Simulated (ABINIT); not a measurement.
# BN (Qingsongite): a self-consistent loop beyond G0W0, cycle by cycle, part 3 of 3

Aim: iterate the self-energy on BN (Qingsongite) and follow the gap from cycle to cycle.

ABINIT 10.8.3; PBE and many-body steps on it, plane waves. Known limits of the many-body steps: not at the basis limit; coarse k mesh.

So far. Step 11 (QSGW, cycle 3): Against the cycle before, the gap moves by +0.170 eV.

## 13. Screening, 6×6×6 mesh, 58 bands, screening to 217.7 eV

This step: RPA screening on PBE from quasiparticle energies and orbitals, plane waves, norm-conserving pseudopotentials.

Contents of run.abi:

```
acell 3*1.0 Angstrom
rprim 
  -0.000000000000 1.807500000000 1.807500000000
  1.807500000000 0.000000000000 1.807500000000
  1.807500000000 1.807500000000 -0.000000000000
ntypat 2
znucl 5 7
natom 2
typat 1 2
xred 
  0.000000000000 0.000000000000 0.000000000000
  0.250000000000 0.250000000000 0.250000000000
pp_dirpath "pseudos"
pseudos "B.upf, N.upf"
ecut 36
ngkpt 6 6 6
nshiftk 1
shiftk 0 0 0
kptopt 1
chksymbreak 0
istwfk *1
occopt 1
irdwfk 1
optdriver 3
nband 58
ecuteps 8
inclvkb 2
awtr 1
symchi 1
irdqps 1
gwcalctyp 28
nqptdm 15
qptdm 
  0.1666666667 0.0000000000 0.0000000000
  0.3333333333 0.0000000000 0.0000000000
  0.5000000000 0.0000000000 0.0000000000
  0.1666666667 0.1666666667 0.0000000000
  0.3333333333 0.1666666667 0.0000000000
  0.5000000000 0.1666666667 0.0000000000
  -0.3333333333 0.1666666667 0.0000000000
  -0.1666666667 0.1666666667 0.0000000000
  0.3333333333 0.3333333333 0.0000000000
  0.5000000000 0.3333333333 0.0000000000
  -0.3333333333 0.3333333333 0.0000000000
  0.5000000000 0.5000000000 0.0000000000
  0.5000000000 0.3333333333 0.1666666667
  -0.3333333333 0.3333333333 0.1666666667
  -0.3333333333 0.5000000000 0.1666666667
indata_prefix "in"
outdata_prefix "out"
tmpdata_prefix "tmp"
```

Contents of mrgscr.stdin:

```
2
merged
q0_SCR
out_SCR
1
```

Started as:

```
$ OMP_NUM_THREADS=1 mpirun -n 4 abinit run.abi > log; mrgscr < mrgscr.stdin
```

Output:

```text
.Version 10.8.3 of ABINIT. v10.8.2 released Aug 2026.

 Symmetries : space group F-4 3 m (#216); Bravais cF (face-center cubic)
[... echo of the input left out ...]
== DATASET  1 ==================================================================
-   mpi_nproc: 4, omp_nthreads: 1 (-1 if OMP is not activated)

--- !DatasetInfo
iteration_state: {dtset: 1, }
dimensions: {natom: 2, nkpt: 16, mband: 58, nsppol: 1, nspinor: 1, nspden: 1, mpw: 869, }
cutoff_energies: {ecut:  36.0, pawecutdg:  -1.0, }
[...]
q-point number  1        q = ( 0.166667, 0.000000, 0.000000) [r.l.u.]
--------------------------------------------------------------------------------
[... chi0 elements left out ...]
  Average fulfillment of the sum rule on Im[epsilon] for q-point    2 :    110.81  [%]

--------------------------------------------------------------------------------
  q-point number  2        q = ( 0.333333, 0.000000, 0.000000) [r.l.u.]
--------------------------------------------------------------------------------
[... chi0 elements left out ...]
  Average fulfillment of the sum rule on Im[epsilon] for q-point    3 :    102.97  [%]

 [... 13 further q-points ...]
```

Wall time 6.4 s (4 MPI ranks of Arm Neoverse V2, shared host); peak memory 0.41 GiB; 25 s of CPU time.

This step gave:

```yaml
plasma_frequency: 30.56 eV
plane_waves_in_the_screening_matrix: 65
```

This screening reads the quasiparticle levels of the cycle before.

## 14. QSGW, cycle 4

This step: QSGW on PBE, plane waves, norm-conserving pseudopotentials.

run.abi: that of step 13 with these lines changed.

```diff
@@ -23,12 +23,10 @@
 irdwfk 1
-optdriver 3
+optdriver 4
 nband 58
-ecuteps 8
-inclvkb 2
-awtr 1
-symchi 1
-irdqps 1
 gwcalctyp 28
-nqptdm 15
-qptdm 
+ecutsigx 36
+symsigma 0
+nkptgw 16
+kptgw 
+  0.0000000000 0.0000000000 0.0000000000
   0.1666666667 0.0000000000 0.0000000000
@@ -48,2 +46,24 @@
   -0.3333333333 0.5000000000 0.1666666667
+bdgw 
+  1 14
+  1 14
+  1 14
+  1 14
+  1 14
+  1 14
+  1 14
+  1 14
+  1 14
+  1 14
+  1 14
+  1 14
+  1 14
+  1 14
+  1 14
+  1 14
+ecuteps 8
+irdscr 1
+ppmodel 1
+irdqps 1
+rhoqpmix 0.3
 indata_prefix "in"
```

Started as:

```
$ OMP_NUM_THREADS=1 mpirun -n 4 abinit run.abi > log
```

Output:

```text
.Version 10.8.3 of ABINIT. v10.8.2 released Aug 2026.

 Symmetries : space group F-4 3 m (#216); Bravais cF (face-center cubic)
[... echo of the input left out ...]
== DATASET  1 ==================================================================
-   mpi_nproc: 4, omp_nthreads: 1 (-1 if OMP is not activated)

--- !DatasetInfo
iteration_state: {dtset: 1, }
dimensions: {natom: 2, nkpt: 16, mband: 58, nsppol: 1, nspinor: 1, nspden: 1, mpw: 869, }
cutoff_energies: {ecut:  36.0, pawecutdg:  -1.0, }
[...]
.  kptgw no:  3; Maximum DeltaE = (   0.247  -0.014) for band index: 13
[...]
.  kptgw no: 15; Maximum DeltaE = (   0.631  -0.007) for band index: 13
.  kptgw no: 16; Maximum DeltaE = (   1.090   0.018) for band index: 13

== END DATASET(S) ==============================================================
================================================================================

 -outvars: echo values of variables after computation  --------
           etotal      0.0000000000E+00
            nband          58
             nkpt          16
          spgroup         216
 [... the other variables as echoed above ...]

 Calculation completed.
```

Elapsed: 71 s, on 4 MPI ranks; peak memory 0.64 GiB; 4.7 min of CPU time.

This step gave:

```yaml
quasiparticle_gap_on_the_mesh: 6.670 eV
gap_of_the_density_functional_on_the_mesh: 4.535 eV
k_of_the_valence_top: 0, 0, 0
k_of_the_conduction_bottom: 0.5, 0.5, 0
least_direct_quasiparticle_gap_on_the_computed_points: 11.79 eV
```

Against the cycle before, the gap moves by +0.089 eV.

## 15. Screening, 6×6×6 mesh, 58 bands, screening to 217.7 eV

This step: RPA screening on PBE, plane waves, norm-conserving pseudopotentials.

Contents of run.abi:

```
acell 3*1.0 Angstrom
rprim 
  -0.000000000000 1.807500000000 1.807500000000
  1.807500000000 0.000000000000 1.807500000000
  1.807500000000 1.807500000000 -0.000000000000
ntypat 2
znucl 5 7
natom 2
typat 1 2
xred 
  0.000000000000 0.000000000000 0.000000000000
  0.250000000000 0.250000000000 0.250000000000
pp_dirpath "pseudos"
pseudos "B.upf, N.upf"
ecut 36
ngkpt 6 6 6
nshiftk 1
shiftk 0 0 0
kptopt 1
chksymbreak 0
istwfk *1
occopt 1
irdwfk 1
optdriver 3
nband 58
ecuteps 8
inclvkb 2
awtr 1
symchi 1
gwcalctyp 28
mbpt_sciss 2.891 eV
nqptdm 1
qptdm 
  0 0 0
indata_prefix "in"
outdata_prefix "out"
tmpdata_prefix "tmp"
```

Output:

```text
.Version 10.8.3 of ABINIT. v10.8.2 released Aug 2026.

 Symmetries : space group F-4 3 m (#216); Bravais cF (face-center cubic)
[... echo of the input left out ...]
== DATASET  1 ==================================================================
-   mpi_nproc: 4, omp_nthreads: 1 (-1 if OMP is not activated)

--- !DatasetInfo
iteration_state: {dtset: 1, }
dimensions: {natom: 2, nkpt: 16, mband: 58, nsppol: 1, nspinor: 1, nspden: 1, mpw: 869, }
cutoff_energies: {ecut:  36.0, pawecutdg:  -1.0, }
[...]
[... chi0 elements left out ...]
 For q-point:  0.000010 0.000020 0.000030
  dielectric constant =   3.8045
  dielectric constant without local fields =   4.0533

  Average fulfillment of the sum rule on Im[epsilon] for q-point    1 :     89.78  [%]
[... wings left out ...]
== END DATASET(S) ==============================================================
================================================================================

 -outvars: echo values of variables after computation  --------
           etotal      0.0000000000E+00
            nband          58
             nkpt          16
          spgroup         216
 [... the other variables as echoed above ...]

 Calculation completed.
```

It took 1.8 s on 4 MPI ranks; peak memory 0.11 GiB; 6.7 s of CPU time.

This step gave:

```yaml
eps_infinity_with_local_fields_on_this_mesh_along_the_program_s_q_direction: 3.804
the_same_without_local_fields: 4.053
plasma_frequency: 30.56 eV
plane_waves_in_the_screening_matrix: 65
```

This screening uses the functional's bands under a rigid shift, the mean opening of the cycle before.

## 16. Screening, 6×6×6 mesh, 58 bands, screening to 217.7 eV

This step: RPA screening on PBE from quasiparticle energies and orbitals, plane waves, norm-conserving pseudopotentials.

run.abi: that of step 15 with these lines changed.

```diff
@@ -29,7 +29,21 @@
 symchi 1
+irdqps 1
 gwcalctyp 28
-mbpt_sciss 2.891 eV
-nqptdm 1
+nqptdm 15
 qptdm 
-  0 0 0
+  0.1666666667 0.0000000000 0.0000000000
+  0.3333333333 0.0000000000 0.0000000000
+  0.5000000000 0.0000000000 0.0000000000
+  0.1666666667 0.1666666667 0.0000000000
+  0.3333333333 0.1666666667 0.0000000000
+  0.5000000000 0.1666666667 0.0000000000
+  -0.3333333333 0.1666666667 0.0000000000
+  -0.1666666667 0.1666666667 0.0000000000
+  0.3333333333 0.3333333333 0.0000000000
+  0.5000000000 0.3333333333 0.0000000000
+  -0.3333333333 0.3333333333 0.0000000000
+  0.5000000000 0.5000000000 0.0000000000
+  0.5000000000 0.3333333333 0.1666666667
+  -0.3333333333 0.3333333333 0.1666666667
+  -0.3333333333 0.5000000000 0.1666666667
 indata_prefix "in"
```

mrgscr.stdin is that of step 13.

Started as:

```
$ OMP_NUM_THREADS=1 mpirun -n 4 abinit run.abi > log; mrgscr < mrgscr.stdin
```

Output:

```text
.Version 10.8.3 of ABINIT. v10.8.2 released Aug 2026.

 Symmetries : space group F-4 3 m (#216); Bravais cF (face-center cubic)
[... echo of the input left out ...]
== DATASET  1 ==================================================================
-   mpi_nproc: 4, omp_nthreads: 1 (-1 if OMP is not activated)

--- !DatasetInfo
iteration_state: {dtset: 1, }
dimensions: {natom: 2, nkpt: 16, mband: 58, nsppol: 1, nspinor: 1, nspden: 1, mpw: 869, }
cutoff_energies: {ecut:  36.0, pawecutdg:  -1.0, }
[...]
q-point number  1        q = ( 0.166667, 0.000000, 0.000000) [r.l.u.]
--------------------------------------------------------------------------------
[... chi0 elements left out ...]
  Average fulfillment of the sum rule on Im[epsilon] for q-point    2 :    110.87  [%]

--------------------------------------------------------------------------------
  q-point number  2        q = ( 0.333333, 0.000000, 0.000000) [r.l.u.]
--------------------------------------------------------------------------------
[... chi0 elements left out ...]
  Average fulfillment of the sum rule on Im[epsilon] for q-point    3 :    103.07  [%]

 [... 13 further q-points ...]
```

Elapsed: 6.4 s, on 4 MPI ranks; peak memory 0.41 GiB.

This step gave:

```yaml
plasma_frequency: 30.56 eV
plane_waves_in_the_screening_matrix: 65
```

This screening reads the quasiparticle levels of the cycle before.

## 17. QSGW, cycle 5

This step: QSGW on PBE, plane waves, norm-conserving pseudopotentials.

run.abi: that of step 16 with these lines changed.

```diff
@@ -23,12 +23,10 @@
 irdwfk 1
-optdriver 3
+optdriver 4
 nband 58
-ecuteps 8
-inclvkb 2
-awtr 1
-symchi 1
-irdqps 1
 gwcalctyp 28
-nqptdm 15
-qptdm 
+ecutsigx 36
+symsigma 0
+nkptgw 16
+kptgw 
+  0.0000000000 0.0000000000 0.0000000000
   0.1666666667 0.0000000000 0.0000000000
@@ -48,2 +46,24 @@
   -0.3333333333 0.5000000000 0.1666666667
+bdgw 
+  1 14
+  1 14
+  1 14
+  1 14
+  1 14
+  1 14
+  1 14
+  1 14
+  1 14
+  1 14
+  1 14
+  1 14
+  1 14
+  1 14
+  1 14
+  1 14
+ecuteps 8
+irdscr 1
+ppmodel 1
+irdqps 1
+rhoqpmix 0.3
 indata_prefix "in"
```

Started as:

```
$ OMP_NUM_THREADS=1 mpirun -n 4 abinit run.abi > log
```

Output:

```text
.Version 10.8.3 of ABINIT. v10.8.2 released Aug 2026.

 Symmetries : space group F-4 3 m (#216); Bravais cF (face-center cubic)
[... echo of the input left out ...]
== DATASET  1 ==================================================================
-   mpi_nproc: 4, omp_nthreads: 1 (-1 if OMP is not activated)

--- !DatasetInfo
iteration_state: {dtset: 1, }
dimensions: {natom: 2, nkpt: 16, mband: 58, nsppol: 1, nspinor: 1, nspden: 1, mpw: 869, }
cutoff_energies: {ecut:  36.0, pawecutdg:  -1.0, }
[...]
.  kptgw no:  3; Maximum DeltaE = (  -0.036  -0.086) for band index: 14
[...]
.  kptgw no: 15; Maximum DeltaE = (  -0.195  -0.045) for band index: 13
.  kptgw no: 16; Maximum DeltaE = (  -0.465  -0.049) for band index: 13

== END DATASET(S) ==============================================================
================================================================================

 -outvars: echo values of variables after computation  --------
           etotal      0.0000000000E+00
            nband          58
             nkpt          16
          spgroup         216
 [... the other variables as echoed above ...]

 Calculation completed.
```

Run time: 71 s. Hardware: 4 MPI ranks; peak memory 0.64 GiB; 4.8 min of CPU time.

This step gave:

- quasiparticle gap on the mesh: 6.686 eV
- gap of the density functional on the mesh: 4.535 eV
- k of the valence top: 0, 0, 0
- k of the conduction bottom: 0.5, 0.5, 0
- least direct quasiparticle gap on the computed points: 11.81 eV

Against the cycle before, the gap moves by +0.016 eV.

## 18. Screening, 6×6×6 mesh, 58 bands, screening to 217.7 eV

This step: RPA screening on PBE, plane waves, norm-conserving pseudopotentials.

Contents of run.abi:

```
acell 3*1.0 Angstrom
rprim 
  -0.000000000000 1.807500000000 1.807500000000
  1.807500000000 0.000000000000 1.807500000000
  1.807500000000 1.807500000000 -0.000000000000
ntypat 2
znucl 5 7
natom 2
typat 1 2
xred 
  0.000000000000 0.000000000000 0.000000000000
  0.250000000000 0.250000000000 0.250000000000
pp_dirpath "pseudos"
pseudos "B.upf, N.upf"
ecut 36
ngkpt 6 6 6
nshiftk 1
shiftk 0 0 0
kptopt 1
chksymbreak 0
istwfk *1
occopt 1
irdwfk 1
optdriver 3
nband 58
ecuteps 8
inclvkb 2
awtr 1
symchi 1
gwcalctyp 28
mbpt_sciss 2.914 eV
nqptdm 1
qptdm 
  0 0 0
indata_prefix "in"
outdata_prefix "out"
tmpdata_prefix "tmp"
```

Output:

```text
.Version 10.8.3 of ABINIT. v10.8.2 released Aug 2026.

 Symmetries : space group F-4 3 m (#216); Bravais cF (face-center cubic)
[... echo of the input left out ...]
== DATASET  1 ==================================================================
-   mpi_nproc: 4, omp_nthreads: 1 (-1 if OMP is not activated)

--- !DatasetInfo
iteration_state: {dtset: 1, }
dimensions: {natom: 2, nkpt: 16, mband: 58, nsppol: 1, nspinor: 1, nspden: 1, mpw: 869, }
cutoff_energies: {ecut:  36.0, pawecutdg:  -1.0, }
[...]
[... chi0 elements left out ...]
 For q-point:  0.000010 0.000020 0.000030
  dielectric constant =   3.8007
  dielectric constant without local fields =   4.0489

  Average fulfillment of the sum rule on Im[epsilon] for q-point    1 :     89.82  [%]
[... wings left out ...]
== END DATASET(S) ==============================================================
================================================================================

 -outvars: echo values of variables after computation  --------
           etotal      0.0000000000E+00
            nband          58
             nkpt          16
          spgroup         216
 [... the other variables as echoed above ...]

 Calculation completed.
```

Run time: 1.7 s. Hardware: 4 MPI ranks; peak memory 0.11 GiB; 6.6 s of CPU time.

This step gave:

```
ε∞ with local fields, on this mesh, along the program's q direction : 3.801
the same without local fields                                       : 4.049
plasma frequency                                                    : 30.56 eV
plane waves in the screening matrix                                 : 65
```

This screening uses the functional's bands under a rigid shift, the mean opening of the cycle before.

## 19. Screening, 6×6×6 mesh, 58 bands, screening to 217.7 eV

This step: RPA screening on PBE from quasiparticle energies and orbitals, plane waves, norm-conserving pseudopotentials.

run.abi: that of step 18 with these lines changed.

```diff
@@ -29,7 +29,21 @@
 symchi 1
+irdqps 1
 gwcalctyp 28
-mbpt_sciss 2.914 eV
-nqptdm 1
+nqptdm 15
 qptdm 
-  0 0 0
+  0.1666666667 0.0000000000 0.0000000000
+  0.3333333333 0.0000000000 0.0000000000
+  0.5000000000 0.0000000000 0.0000000000
+  0.1666666667 0.1666666667 0.0000000000
+  0.3333333333 0.1666666667 0.0000000000
+  0.5000000000 0.1666666667 0.0000000000
+  -0.3333333333 0.1666666667 0.0000000000
+  -0.1666666667 0.1666666667 0.0000000000
+  0.3333333333 0.3333333333 0.0000000000
+  0.5000000000 0.3333333333 0.0000000000
+  -0.3333333333 0.3333333333 0.0000000000
+  0.5000000000 0.5000000000 0.0000000000
+  0.5000000000 0.3333333333 0.1666666667
+  -0.3333333333 0.3333333333 0.1666666667
+  -0.3333333333 0.5000000000 0.1666666667
 indata_prefix "in"
```

mrgscr.stdin is that of step 16.

Started as:

```
$ OMP_NUM_THREADS=1 mpirun -n 4 abinit run.abi > log; mrgscr < mrgscr.stdin
```

Output:

```text
.Version 10.8.3 of ABINIT. v10.8.2 released Aug 2026.

 Symmetries : space group F-4 3 m (#216); Bravais cF (face-center cubic)
[... echo of the input left out ...]
== DATASET  1 ==================================================================
-   mpi_nproc: 4, omp_nthreads: 1 (-1 if OMP is not activated)

--- !DatasetInfo
iteration_state: {dtset: 1, }
dimensions: {natom: 2, nkpt: 16, mband: 58, nsppol: 1, nspinor: 1, nspden: 1, mpw: 869, }
cutoff_energies: {ecut:  36.0, pawecutdg:  -1.0, }
[...]
q-point number  1        q = ( 0.166667, 0.000000, 0.000000) [r.l.u.]
--------------------------------------------------------------------------------
[... chi0 elements left out ...]
  Average fulfillment of the sum rule on Im[epsilon] for q-point    2 :    110.97  [%]

--------------------------------------------------------------------------------
  q-point number  2        q = ( 0.333333, 0.000000, 0.000000) [r.l.u.]
--------------------------------------------------------------------------------
[... chi0 elements left out ...]
  Average fulfillment of the sum rule on Im[epsilon] for q-point    3 :    103.13  [%]

 [... 13 further q-points ...]
```

Wall time 6.4 s (4 MPI ranks); peak memory 0.41 GiB; 25 s of CPU time.

Numbers from this step:

- plasma frequency: 30.56 eV
- plane waves in the screening matrix: 65

This screening reads the quasiparticle levels of the cycle before.

## 20. QSGW, cycle 6

This step: QSGW on PBE, plane waves, norm-conserving pseudopotentials.

run.abi: that of step 19 with these lines changed.

```diff
@@ -23,12 +23,10 @@
 irdwfk 1
-optdriver 3
+optdriver 4
 nband 58
-ecuteps 8
-inclvkb 2
-awtr 1
-symchi 1
-irdqps 1
 gwcalctyp 28
-nqptdm 15
-qptdm 
+ecutsigx 36
+symsigma 0
+nkptgw 16
+kptgw 
+  0.0000000000 0.0000000000 0.0000000000
   0.1666666667 0.0000000000 0.0000000000
@@ -48,2 +46,24 @@
   -0.3333333333 0.5000000000 0.1666666667
+bdgw 
+  1 14
+  1 14
+  1 14
+  1 14
+  1 14
+  1 14
+  1 14
+  1 14
+  1 14
+  1 14
+  1 14
+  1 14
+  1 14
+  1 14
+  1 14
+  1 14
+ecuteps 8
+irdscr 1
+ppmodel 1
+irdqps 1
+rhoqpmix 0.3
 indata_prefix "in"
```

Started as:

```
$ OMP_NUM_THREADS=1 mpirun -n 4 abinit run.abi > log
```

Output:

```text
.Version 10.8.3 of ABINIT. v10.8.2 released Aug 2026.

 Symmetries : space group F-4 3 m (#216); Bravais cF (face-center cubic)
[... echo of the input left out ...]
== DATASET  1 ==================================================================
-   mpi_nproc: 4, omp_nthreads: 1 (-1 if OMP is not activated)

--- !DatasetInfo
iteration_state: {dtset: 1, }
dimensions: {natom: 2, nkpt: 16, mband: 58, nsppol: 1, nspinor: 1, nspden: 1, mpw: 869, }
cutoff_energies: {ecut:  36.0, pawecutdg:  -1.0, }
[...]
.  kptgw no:  3; Maximum DeltaE = (   0.001   0.029) for band index:  1
[...]
.  kptgw no: 15; Maximum DeltaE = (  -0.031  -0.142) for band index: 14
.  kptgw no: 16; Maximum DeltaE = (   0.177  -0.146) for band index: 13

== END DATASET(S) ==============================================================
================================================================================

 -outvars: echo values of variables after computation  --------
           etotal      0.0000000000E+00
            nband          58
             nkpt          16
          spgroup         216
 [... the other variables as echoed above ...]

 Calculation completed.
```

Elapsed: 71 s, on 4 MPI ranks; peak memory 0.64 GiB.

Numbers from this step:

- quasiparticle gap on the mesh: 6.673 eV
- gap of the density functional on the mesh: 4.535 eV
- k of the valence top: 0, 0, 0
- k of the conduction bottom: 0.5, 0.5, 0
- least direct quasiparticle gap on the computed points: 11.79 eV

Against the cycle before, the gap moves by −0.013 eV.

## 21. Side by side

Times are wall times on 4 MPI ranks of Arm Neoverse V2, shared host, good to a factor of about two. A run's time includes the screening step that it read.

| run | mesh | bands | screening cutoff (eV) | DFT gap (eV) | gap on the mesh (eV) | direct (eV) | ε∞ used | time |
| --- | --- | --- | --- | --- | --- | --- | --- | --- |
| G0W0 | 6×6×6 | 58 | 217.7 | 4.535 | 5.952 | 10.874 | 4.40 | 8.9 s |
| QSGW, cycle 1 | 6×6×6 | 58 | 217.7 | 4.535 | 6.219 | 11.268 | 4.40 | 77 s |
| QSGW, cycle 2 | 6×6×6 | 58 | 217.7 | 4.535 | 6.411 | 11.482 | 3.88 | 80 s |
| QSGW, cycle 3 | 6×6×6 | 58 | 217.7 | 4.535 | 6.581 | 11.695 | 3.84 | 79 s |
| QSGW, cycle 4 | 6×6×6 | 58 | 217.7 | 4.535 | 6.670 | 11.790 | 3.82 | 79 s |
| QSGW, cycle 5 | 6×6×6 | 58 | 217.7 | 4.535 | 6.686 | 11.810 | 3.80 | 80 s |
| QSGW, cycle 6 | 6×6×6 | 58 | 217.7 | 4.535 | 6.673 | 11.792 | 3.80 | 79 s |

## 22. Summary of results

| Item | Value |
| --- | --- |
| G0W0 | 5.952 eV |
| QSGW, cycle 1 | 6.219 eV |
| QSGW, cycle 2 | 6.411 eV |
| QSGW, cycle 3 | 6.581 eV |
| QSGW, cycle 4 | 6.670 eV |
| QSGW, cycle 5 | 6.686 eV |
| QSGW, cycle 6 | 6.673 eV |
| known limits | not at the basis limit; coarse k mesh |

**Reading.** Only the bands that the input lists are updated; the others, empty or deep, keep the functional's energies or take a rigid shift. QSGW ends at 6.67 eV, +0.72 eV from G0W0, after 6 cycles that took 7.8 min beside the first screening; the last moved the gap by 0.013 eV. Bands and cutoff are finite, so the gap is not at the basis limit. The miss can reach some tenths of an eV and take either sign; the mesh is an error of its own. The 6×6×6 mesh is coarse for this cell, which bears on the long-range parts of exchange and screening. In the updated screening the q = 0 part is built from Kohn-Sham bands under a rigid shift, the other q from the quasiparticle levels.

[Paths, hosts, dates, memory and timing lines, banners, echoed tables and standing remarks are left out of the program output.]

[Logs are printed without paths, hosts, clocks, repeated set-up lines and the standing remarks that a program may print on its own settings, such as how far it seeks lower states.]

[Runs of the session that timed out or met a known fault of the program may be left out.]

[Hosts, paths, dates, database ids (printed as entryN), source tags and the programs' standing remarks are cut or masked in the printed files.]

[G0W0 gaps are taken among the corrected bands and points alone; a level outside them can change the order at an edge.]

[Where the unnamed code stands beside ABINIT at settings called matched, ABINIT's density can come from a denser mesh and the files from another edition; pairs whose starting gaps differed by over 0.03 eV were left out, so agreement reads better than it is.]
